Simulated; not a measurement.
# Magnetic state of VBr3 from several starts

Aim: find out whether VBr3 carries moments, and which collinear order costs least.

Main program and level: unnamed code; PBE with U = 3.2 eV on V d; plane-wave spin-polarised DFT, collinear, PAW, self-consistent single point; PAW set soft_1.

## 1. The structure

The structure is hexagonal, space group P6_3/mmc (No. 194). Conventional cell: a = 9.943 Å, b = 9.943 Å, c = 3.363 Å, α = 90.00°, β = 90.00°, γ = 120.00°. V has 6 Br at 2.56 Å nearest. Br has 2 V at 2.56 Å nearest. Farther neighbours and most contacts between anions are not listed.

Structure file:

```cif
data_structure
_symmetry_space_group_name_H-M 'P6_3/mmc'
_symmetry_Int_Tables_number 194
_cell_length_a 9.9427
_cell_length_b 9.9427
_cell_length_c 3.3635
_cell_angle_alpha 90.000
_cell_angle_beta 90.000
_cell_angle_gamma 120.000
_cell_volume 287.96
loop_
_atom_site_label
_atom_site_type_symbol
_atom_site_symmetry_multiplicity
_atom_site_Wyckoff_symbol
_atom_site_fract_x
_atom_site_fract_y
_atom_site_fract_z
_atom_site_occupancy
V1 V 2 d 0.66667 0.33333 0.25000 1
Br1 Br 6 h 0.44195 0.22098 0.75000 1
```

## 2. Start 1: ferro ++

The first start has every moment pointing the same way.

The input, input.yaml:

```yaml
crystal:
  lattice:
    - [9.9426835991, 0.0, 0.0]
    - [-4.9713417996, 8.6106165786, 0.0]
    - [0.0, 0.0, 3.363495]
  atoms:
    - { symbol: V, position: [0.66666667, 0.33333333, 0.25], spin: 2.0 }
    - { symbol: V, position: [0.33333333, 0.66666667, 0.75], spin: 2.0 }
    - { symbol: Br, position: [0.44195, 0.220975, 0.75] }
    - { symbol: Br, position: [0.779025, 0.220975, 0.75] }
    - { symbol: Br, position: [0.779025, 0.55805, 0.75] }
    - { symbol: Br, position: [0.55805, 0.779025, 0.25] }
    - { symbol: Br, position: [0.220975, 0.779025, 0.25] }
    - { symbol: Br, position: [0.220975, 0.44195, 0.25] }
magnetization:
  spin_polarized: true
kpoints:
  mp_grid: { grid: [4, 4, 8] }
hamiltonian:
  xc: pbe
  hubbard:
    sites: [{ species: V, l: d, u_eff: 3.2 }]
    projectors: ortho-atomic
  pseudopotentials: { kind: paw, paw: { folder: soft_1 } }
scf:
  occupations: { method: fermi_dirac, width: 0.05 }
checkpoint:
  write: ground.run
  compress: false
  write_wavefunctions: false
  write_every: 100000
```

On the command line:

```
> dft run input.yaml --threads 4 --pin off --max-ram 15360MiB --backend cpu --events-out ev --progress --plain --runs-dir out
```

Numbers of over 12 decimals in the logs are rounded to 6 here.

Output:

```text
Engine: dft, aarch64-unknown-linux-gnu
Pseudopotentials: kind: paw
Pseudopotential: V, paw, valence charge 13, recommended cutoff 420 eV (normal), soft_1/V.paw
Pseudopotential: Br, paw, valence charge 7, recommended cutoff 420 eV (normal), soft_1/Br.paw
Functional definition: PBE
  parameter kappa = 0.804
  parameter beta = 0.066725
  exchange = pbe_x(kappa = kappa, mu = beta*pi^2/3)
  correlation = pbe_c(beta = beta)
Crystal: 8 atoms, lattice volume = 287.958 Å³
Basis set: ecut = 420 eV, 5663 PW (Γ)
Bands: 44, of which v1, the nominal top of the filled ones, is band 34 counted from 1 (33 counted from 0)
Symmetry: 24 space group operations
Space group: P63/mmc (ITA 194), of the structure as read, at distance tolerance 6.6e-5 Å
Magnetic group: BNS 194.263 (UNI 1493), of the structure as read, at distance tolerance 6.6e-5 Å
k-points: 20 of 128
Non-local potential: V, projectors of the file, l = 0: 3, l = 1: 2, l = 2: 3, l = 3: 1
Non-local potential: Br, projectors of the file, l = 0: 2, l = 1: 2, l = 2: 2
PAW form: soft (Blöchl's): semilocal exchange-correlation on the pseudo side does not see the compensation charge
PAW one-centre angular grid: V, 590 points (default); XC on 64 Gauss nodes
PAW one-centre angular grid: Br, 110 points (default); XC on 64 Gauss nodes
Initial density: superposition of atomic densities (chi_scale 0.1, normalization cell, long waves kept (reshape's long-wave potential 0.20 eV rms))
Starting moments: Σ|m| = 4 μB on 2 of 8 sites
Initial wavefunctions: pseudopotential atomic-orbital guess
Functional: x = pbe(κ = 0.804, μ = 0.219515), c = pbe(β = 0.066725)
SCF iter   1: F=—  HF=-22528.991500 eV  |F-HF|=—  |Δ(HF+E_count)|=         —  Δρ=6.88e-2 (↑6.88e-2 ↓2.80e-2)  dr2=5.83e1  dr2_m=1.44e0  M=4.281 μB ∫|m|=7.255 μB  β_m=1.00  ethr=3.10e-3  ⟨swp⟩=7.6  Hψ=7246  notcnv=0
preconditioner: auto → none  [metal: Δε(μ)=0.014 eV  Ē_g=7.352 eV  σ=0.050 eV  W_gap=0.07  n_scr=44 (ndim 8)  ℏωp=15.8 eV  f_vac=0.185  D(μ)=7.95/eV (n_scr^D=50)  sad-step TF]
SCF iter   2: F=—  HF=-22525.747956 eV  |F-HF|=—  |Δ(HF+E_count)|=    3.24e0  Δρ=2.60e-2 (↑2.60e-2 ↓8.51e-3)  dr2=3.18e0  dr2_m=4.04e-1  M=4.000 μB ∫|m|=5.972 μB  β_m=0.30  ethr=3.10e-3  ⟨swp⟩=3.5  Hψ=4133  notcnv=0  defer=84
SCF iter   3: F=—  HF=-22525.217985 eV  |F-HF|=—  |Δ(HF+E_count)|=   5.30e-1  Δρ=1.72e-2 (↑1.72e-2 ↓4.62e-3)  dr2=6.60e-1  dr2_m=1.96e-1  M=4.000 μB ∫|m|=5.880 μB  β_m=0.30  ethr=3.10e-3  ⟨swp⟩=2.8  Hψ=3199  notcnv=0  defer=92
SCF iter   4: F=—  HF=-22525.358268 eV  |F-HF|=—  |Δ(HF+E_count)|=   1.40e-1  Δρ=8.02e-3 (↑8.02e-3 ↓3.75e-3)  dr2=9.03e-2  dr2_m=5.66e-2  M=4.000 μB ∫|m|=6.021 μB  β_m=1.00  ethr=9.70e-4  ⟨swp⟩=2.5  Hψ=3185  notcnv=0  defer=116
SCF iter   5: F=—  HF=-22525.543461 eV  |F-HF|=—  |Δ(HF+E_count)|=   1.85e-1  Δρ=2.89e-3 (↑2.89e-3 ↓1.13e-3)  dr2=5.18e-2  dr2_m=2.74e-3  M=4.000 μB ∫|m|=6.138 μB  β_m=1.00  ethr=1.33e-4  ⟨swp⟩=2.3  Hψ=3446  notcnv=0  defer=132
SCF iter   6: F=—  HF=-22525.604166 eV  |F-HF|=—  |Δ(HF+E_count)|=   6.07e-2  Δρ=1.67e-3 (↑1.67e-3 ↓3.58e-4)  dr2=1.02e-2  dr2_m=2.35e-3  M=4.000 μB ∫|m|=6.011 μB  β_m=0.30  ethr=7.61e-5  ⟨swp⟩=2.8  Hψ=2971  notcnv=0  defer=132
SCF iter   7: F=—  HF=-22525.646350 eV  |F-HF|=—  |Δ(HF+E_count)|=   4.22e-2  Δρ=1.52e-3 (↑1.52e-3 ↓2.15e-4)  dr2=7.48e-3  dr2_m=1.94e-3  M=4.000 μB ∫|m|=5.982 μB  β_m=0.30  ethr=1.49e-5  ⟨swp⟩=1.7  Hψ=1899  notcnv=0  defer=124
SCF iter   8: F=—  HF=-22525.669988 eV  |F-HF|=—  |Δ(HF+E_count)|=   2.36e-2  Δρ=8.39e-4 (↑5.62e-4 ↓8.39e-4)  dr2=5.84e-3  dr2_m=5.37e-4  M=4.000 μB ∫|m|=6.015 μB  β_m=0.30  ethr=1.10e-5  ⟨swp⟩=2.1  Hψ=3086  notcnv=0  defer=124
SCF iter   9: F=—  HF=-22525.683052 eV  |F-HF|=—  |Δ(HF+E_count)|=   1.31e-2  Δρ=6.82e-4 (↑6.82e-4 ↓4.95e-4)  dr2=9.84e-5  dr2_m=8.82e-4  M=4.000 μB ∫|m|=5.973 μB  β_m=0.30  ethr=8.58e-6  ⟨swp⟩=1.6  Hψ=1897  notcnv=0  defer=118
Mixer restart at iter 9: flushing history
spin-set hold released at iteration 9 (site moments contracting): the magnetisation degrees of freedom join the quasi-Newton model from the next iteration; the mixer history was flushed
[...]
SCF 1 converged in 17 iterations: F = -22525.704547 eV  dr2 = 8.61e-9
  greatest PAW one-centre occupation: 0.999 electrons in one spin orbital (limit 2), on the V atom at site 1 (counted from 0), in its partial waves of l = 0
Symmetry: 8 space group operations
k-points: 35 of 128
Initial density: read from a saved state, or passed on in memory by an earlier SCF of this step, an earlier step, the calling program or the single point that the run made first
Starting moments: Σ|m| = 4 μB on 2 of 8 sites; this step starts from the density that it was given
[...]
preconditioner: auto → Resta (q_TF=auto, 2.145 Å⁻¹)  ε∞=4.2  [insulator: Δε(μ)=1.505 eV  Ē_g=8.818 eV  σ=0.050 eV  W_gap=1.00  n_scr=44 (ndim 8)  ℏωp=15.8 eV  f_vac=0.223  D(μ)=0.00/eV (n_scr^D=0)  ε∞_Penn≈4.2  vacuum switching on, ρ_ref=5.6e-3 e/Å³]
spin=Collinear: Resta preconditioning applied to the charge; magnetization (m = ρ↑ − ρ↓) channel mixes plain (no charge-response kernel on spin).
[...]
SCF 2 converged in 8 iterations: F = -22526.366197 eV  dr2 = 3.26e-9
[...]
preconditioner: auto → Resta (q_TF=auto, 2.145 Å⁻¹)  ε∞=4.2  [insulator: Δε(μ)=1.466 eV  Ē_g=8.818 eV  σ=0.050 eV  W_gap=1.00  n_scr=44 (ndim 8)  ℏωp=15.8 eV  f_vac=0.223  D(μ)=0.00/eV (n_scr^D=0)  ε∞_Penn≈4.2  vacuum switching on, ρ_ref=5.6e-3 e/Å³]
spin=Collinear: Resta preconditioning applied to the charge; magnetization (m = ρ↑ − ρ↓) channel mixes plain (no charge-response kernel on spin).
[...]
SCF 3 converged in 9 iterations: F = -22526.366179 eV  dr2 = 6.49e-9
[...]
preconditioner: auto → Resta (q_TF=auto, 2.145 Å⁻¹)  ε∞=4.3  [insulator: Δε(μ)=0.445 eV  Ē_g=8.733 eV  σ=0.050 eV  W_gap=0.97  n_scr=44 (ndim 8)  ℏωp=15.8 eV  f_vac=0.223  D(μ)=0.08/eV (n_scr^D=0)  ε∞_Penn≈4.3  vacuum switching on, ρ_ref=5.5e-3 e/Å³]
spin=Collinear: Resta preconditioning applied to the charge; magnetization (m = ρ↑ − ρ↓) channel mixes plain (no charge-response kernel on spin).
[...]
preconditioner: auto → none  [metal: Δε(μ)=0.015 eV  Ē_g=8.381 eV  σ=0.050 eV  W_gap=0.08  n_scr=44 (ndim 8)  ℏωp=15.8 eV  f_vac=0.224  D(μ)=3.94/eV (n_scr^D=18)]
[...]
SCF 4 converged in 7 iterations: F = -22525.704547 eV  dr2 = 4.56e-9
[...]
eigensolver tolerance schedule: the retry pair's looser diagonalisation over-reported the residual by 56473.34 of it (diagonalisation noise at an unbounded share of the residual, at the tolerance the schedule requests for it); recorded, not acted on — ethr = c·dr2/N_el stays at c = 1.0e-1
preconditioner: auto → Resta (q_TF=auto, 2.145 Å⁻¹)  ε∞=4.4  [insulator: Δε(μ)=1.353 eV  Ē_g=8.499 eV  σ=0.050 eV  W_gap=1.00  n_scr=44 (ndim 8)  ℏωp=15.8 eV  f_vac=0.224  D(μ)=0.00/eV (n_scr^D=0)  ε∞_Penn≈4.4  vacuum switching on, ρ_ref=5.2e-3 e/Å³]
spin=Collinear: Resta preconditioning applied to the charge; magnetization (m = ρ↑ − ρ↓) channel mixes plain (no charge-response kernel on spin).
[...]
SCF 5 converged in 3 iterations: F = -22526.366197 eV  dr2 = 3.17e-10
Symmetry: 4 space group operations
k-points: 35 of 128 (time reversal used)
Initial wavefunctions: those read from a saved state, or passed on in memory by an earlier step or the calling program
[...]
spin=Collinear: Resta preconditioning applied to the charge; magnetization (m = ρ↑ − ρ↓) channel mixes plain (no charge-response kernel on spin).
[...]
SCF 6 converged in 11 iterations: F = -22526.369067 eV  dr2 = 2.07e-8
[...]
preconditioner: auto → Resta (q_TF=auto, 2.145 Å⁻¹)  ε∞=4.4  [insulator: Δε(μ)=1.381 eV  Ē_g=8.500 eV  σ=0.050 eV  W_gap=1.00  n_scr=44 (ndim 8)  ℏωp=15.8 eV  f_vac=0.224  D(μ)=0.00/eV (n_scr^D=0)  ε∞_Penn≈4.4  vacuum switching on, ρ_ref=5.2e-3 e/Å³]
spin=Collinear: Resta preconditioning applied to the charge; magnetization (m = ρ↑ − ρ↓) channel mixes plain (no charge-response kernel on spin).
[...]
SCF 7 converged in 2 iterations: F = -22526.369067 eV  dr2 = 8.97e-9
Symmetry: 2 space group operations
k-points: 50 of 128 (time reversal used)
iter 1 solved again at ethr=1.35e-11 eV; its pass at ethr=1.47e-6 eV (dr2=9.18e-9 eV) is discarded
SCF iter   1: F=—  HF=-22526.369067 eV  |F-HF|=—  |Δ(HF+E_count)|=         —  Δρ=1.78e-6 (↑1.78e-6 ↓1.49e-6)  dr2=8.97e-9  dr2_m=5.84e-9  M=4.000 μB ∫|m|=4.838 μB  ethr=1.35e-11  ⟨swp⟩=1.0  Hψ=22716  notcnv=0
spin=Collinear: Resta preconditioning applied to the charge; magnetization (m = ρ↑ − ρ↓) channel mixes plain (no charge-response kernel on spin).
SCF iter   2: F=—  HF=-22526.369066 eV  |F-HF|=—  |Δ(HF+E_count)|=   5.42e-7  Δρ=3.29e-5 (↑3.29e-5 ↓3.24e-5)  dr2=9.96e-6  dr2_m=1.91e-6  M=4.000 μB ∫|m|=4.838 μB  ethr=1.47e-6  ⟨swp⟩=1.0  Hψ=15361  notcnv=0
SCF iter   3: F=—  HF=-22526.369067 eV  |F-HF|=—  |Δ(HF+E_count)|=   7.74e-7  Δρ=6.52e-6 (↑6.08e-6 ↓6.52e-6)  dr2=6.69e-7  dr2_m=1.88e-8  M=4.000 μB ∫|m|=4.838 μB  ethr=1.97e-8  ⟨swp⟩=1.0  Hψ=12535  notcnv=0
SCF iter   4: F=-22526.369067 eV  HF=-22526.369067 eV  |F-HF|=1.24e-8  |Δ(HF+E_count)|=   2.04e-7  Δρ=1.48e-6 (↑1.48e-6 ↓8.70e-7)  dr2=1.68e-8  dr2_m=1.06e-9  M=4.000 μB ∫|m|=4.838 μB  ethr=1.47e-10  ⟨swp⟩=1.0  Hψ=11470  notcnv=0
an SCF along what the orbitals of the run's state read of its open shells (or to have them read: on a GPU, or by another smearing), with 22 of the crystal's symmetry operations given up (50 k-points in place of 20), reached no lower state that the run goes on to. This is no proof of a minimum
k-points: 50 of 128
iter 1 solved again at ethr=3.57e-11 eV; its pass at ethr=1.47e-6 eV (dr2=2.42e-8 eV) is discarded
SCF iter   1: F=—  HF=-22526.366198 eV  |F-HF|=—  |Δ(HF+E_count)|=         —  Δρ=3.03e-7 (↑3.03e-7 ↓2.02e-7)  dr2=6.58e-10  dr2_m=7.27e-11  M=4.000 μB ∫|m|=4.839 μB  ethr=3.57e-11  ⟨swp⟩=1.0  Hψ=48826  notcnv=0
spin=Collinear: Resta preconditioning applied to the charge; magnetization (m = ρ↑ − ρ↓) channel mixes plain (no charge-response kernel on spin).
SCF iter   2: F=—  HF=-22526.366208 eV  |F-HF|=—  |Δ(HF+E_count)|=   1.05e-5  Δρ=3.99e-5 (↑3.83e-5 ↓3.99e-5)  dr2=5.40e-5  dr2_m=1.99e-6  M=4.000 μB ∫|m|=4.839 μB  ethr=1.47e-6  ⟨swp⟩=1.0  Hψ=17016  notcnv=0
SCF iter   3: F=—  HF=-22526.366198 eV  |F-HF|=—  |Δ(HF+E_count)|=   1.04e-5  Δρ=7.74e-6 (↑7.68e-6 ↓7.74e-6)  dr2=1.05e-6  dr2_m=2.49e-8  M=4.000 μB ∫|m|=4.839 μB  ethr=8.49e-8  ⟨swp⟩=1.0  Hψ=11487  notcnv=0
SCF iter   4: F=-22526.366197 eV  HF=-22526.366197 eV  |F-HF|=2.27e-9  |Δ(HF+E_count)|=   2.91e-7  Δρ=9.05e-7 (↑9.05e-7 ↓5.88e-7)  dr2=4.62e-9  dr2_m=4.60e-10  M=4.000 μB ∫|m|=4.839 μB  ethr=1.47e-10  ⟨swp⟩=1.5  Hψ=10062  notcnv=0
SCF 8 converged in 4 iterations: F = -22526.366197 eV  dr2 = 4.62e-9
an SCF from an earlier converged SCF that another search, or another magnetic order, replaced, along what its orbitals showed of its open shells (or to have them read), with 20 of the crystal's symmetry operations given up (50 k-points in place of 20), reached no lower state that the run goes on to. This is no proof of a minimum
SCF converged after 2 iterations
Stability not told: the SCF's own minimisation came to no verdict on its close; the lowest value that the minimisation read is 4.6e-3 (residual 7.5e-5): no lower mode is shown, and none is ruled out
Magnetization: 4.0000 μB (36.0000 up, 32.0000 down)
Absolute magnetization: 4.8339 μB (∫|ρ↑−ρ↓|, with the PAW one-centre terms)
Spin contamination: 0.0995 ħ² per cell (⟨S²⟩ above its minimum at these occupations)
Per-site moments (μB) at R_I (Å): [(1.908265, 1.057506), (1.908265, 1.057506), (-0.051213, 1.057506), (-0.049424, 1.057506), (-0.052050, 1.057506), (-0.051213, 1.057506), (-0.052050, 1.057506), (-0.049424, 1.057506)]
Free energy (F): -22526.369067 eV
Harris-Foulkes:  -22526.369067 eV  (|F-HF|=3.02e-9)
Internal energy: -22526.369066 eV  (E = F + TS)
E sigma→0 (E₀):  -22526.369066 eV
Entropy (-TS):   -0.000000 eV (-0.000 meV/atom)
Fermi energy:    2.317823 eV
--- Per-component energies (eV) ---
  E_band       = -859.856271
  E_kinetic    = 1376.565857
  E_local      = -7674.709846  (includes V_loc(G=0)·N_el)
  E_nonlocal   = 473.966246
  E_hartree    = 3181.318701
  E_xc         = -1408.051687
  E_vxc        = -939.242276  (∫ρ·V_xc dr)
  E_hubbard    = 3.589196  (on-site DFT+U / exact-exchange correction)
  E_vhub       = -3.833578  (the Hubbard potential's part of the band-sum identity)
  E_paw        = -16133.976842  (= ΣΔE_a)
  E_vpaw       = -455.238432  (= ΣTr[D̂ρ^β])
  E_aug_tail   = 0.002092  (compensation charges beyond the density's cutoff)
  E_ewald      = -2345.072784
  E_smearing   = -0.000000  (= −TS)
  E_closure    = -0.000000  (closes the sum)
  Σ components = -22526.369067   (vs F -22526.369067, Δ=0.00e0)
--- Band table (eV; the first three rows and the last of 70) ---
  k-point 0 ↑: bands = [... 30 lower, 0.1711, 0.9013, 1.0189, 1.0872, 1.3946, 1.4107, 3.4563, 3.4614, ... 6 higher]
  k-point 1 ↑: bands = [... 30 lower, 0.1364, 0.6505, 0.7160, 1.1295, 1.4949, 1.5062, 3.3973, 3.4009, ... 6 higher]
  k-point 2 ↑: bands = [... 30 lower, 0.4114, 0.4185, 0.5768, 1.2137, 1.4061, 1.4126, 3.4046, 3.4047, ... 6 higher]
  k-point 34 ↓: bands = [... 30 lower, 1.0925, 1.0925, 4.2442, 4.2442, 5.0514, 5.0514, 5.4008, 5.4008, ... 6 higher]
Occupation matrices written to <dir>
```

It took 12 min on 4 threads of Arm Neoverse V1, shared host; peak memory 2.8 GiB.

Reading the cycles: dr2 is the Hartree energy of the density residual (eV), the measure of convergence; HF is the Harris–Foulkes estimate of the energy, which meets the free energy F at convergence.

Site moment by atom:

```
atom  site moment (μB)
  V1              1.91
  V2              1.91
 Br3             -0.05
 Br4             -0.05
 Br5             -0.05
 Br6             -0.05
 Br7             -0.05
 Br8             -0.05
```

The run ends ferromagnetic, with moments up to 1.91 μB.

[end of part 1 of 2]

[Logs and program files are shortened in this print: banners, set-up blocks, solver, clock and traceback lines can be left out without a mark of their own.]

[Logs are printed without paths, hosts, clocks, repeated set-up lines and the standing remarks that a program may print on its own settings, such as how far it seeks lower states.]

[Hosts, paths, dates, database ids (printed as entryN), source tags and the programs' standing remarks are cut or masked in the printed files.]

[Where a cell is said to come from a database of computed structures, the database is the Materials Project.]
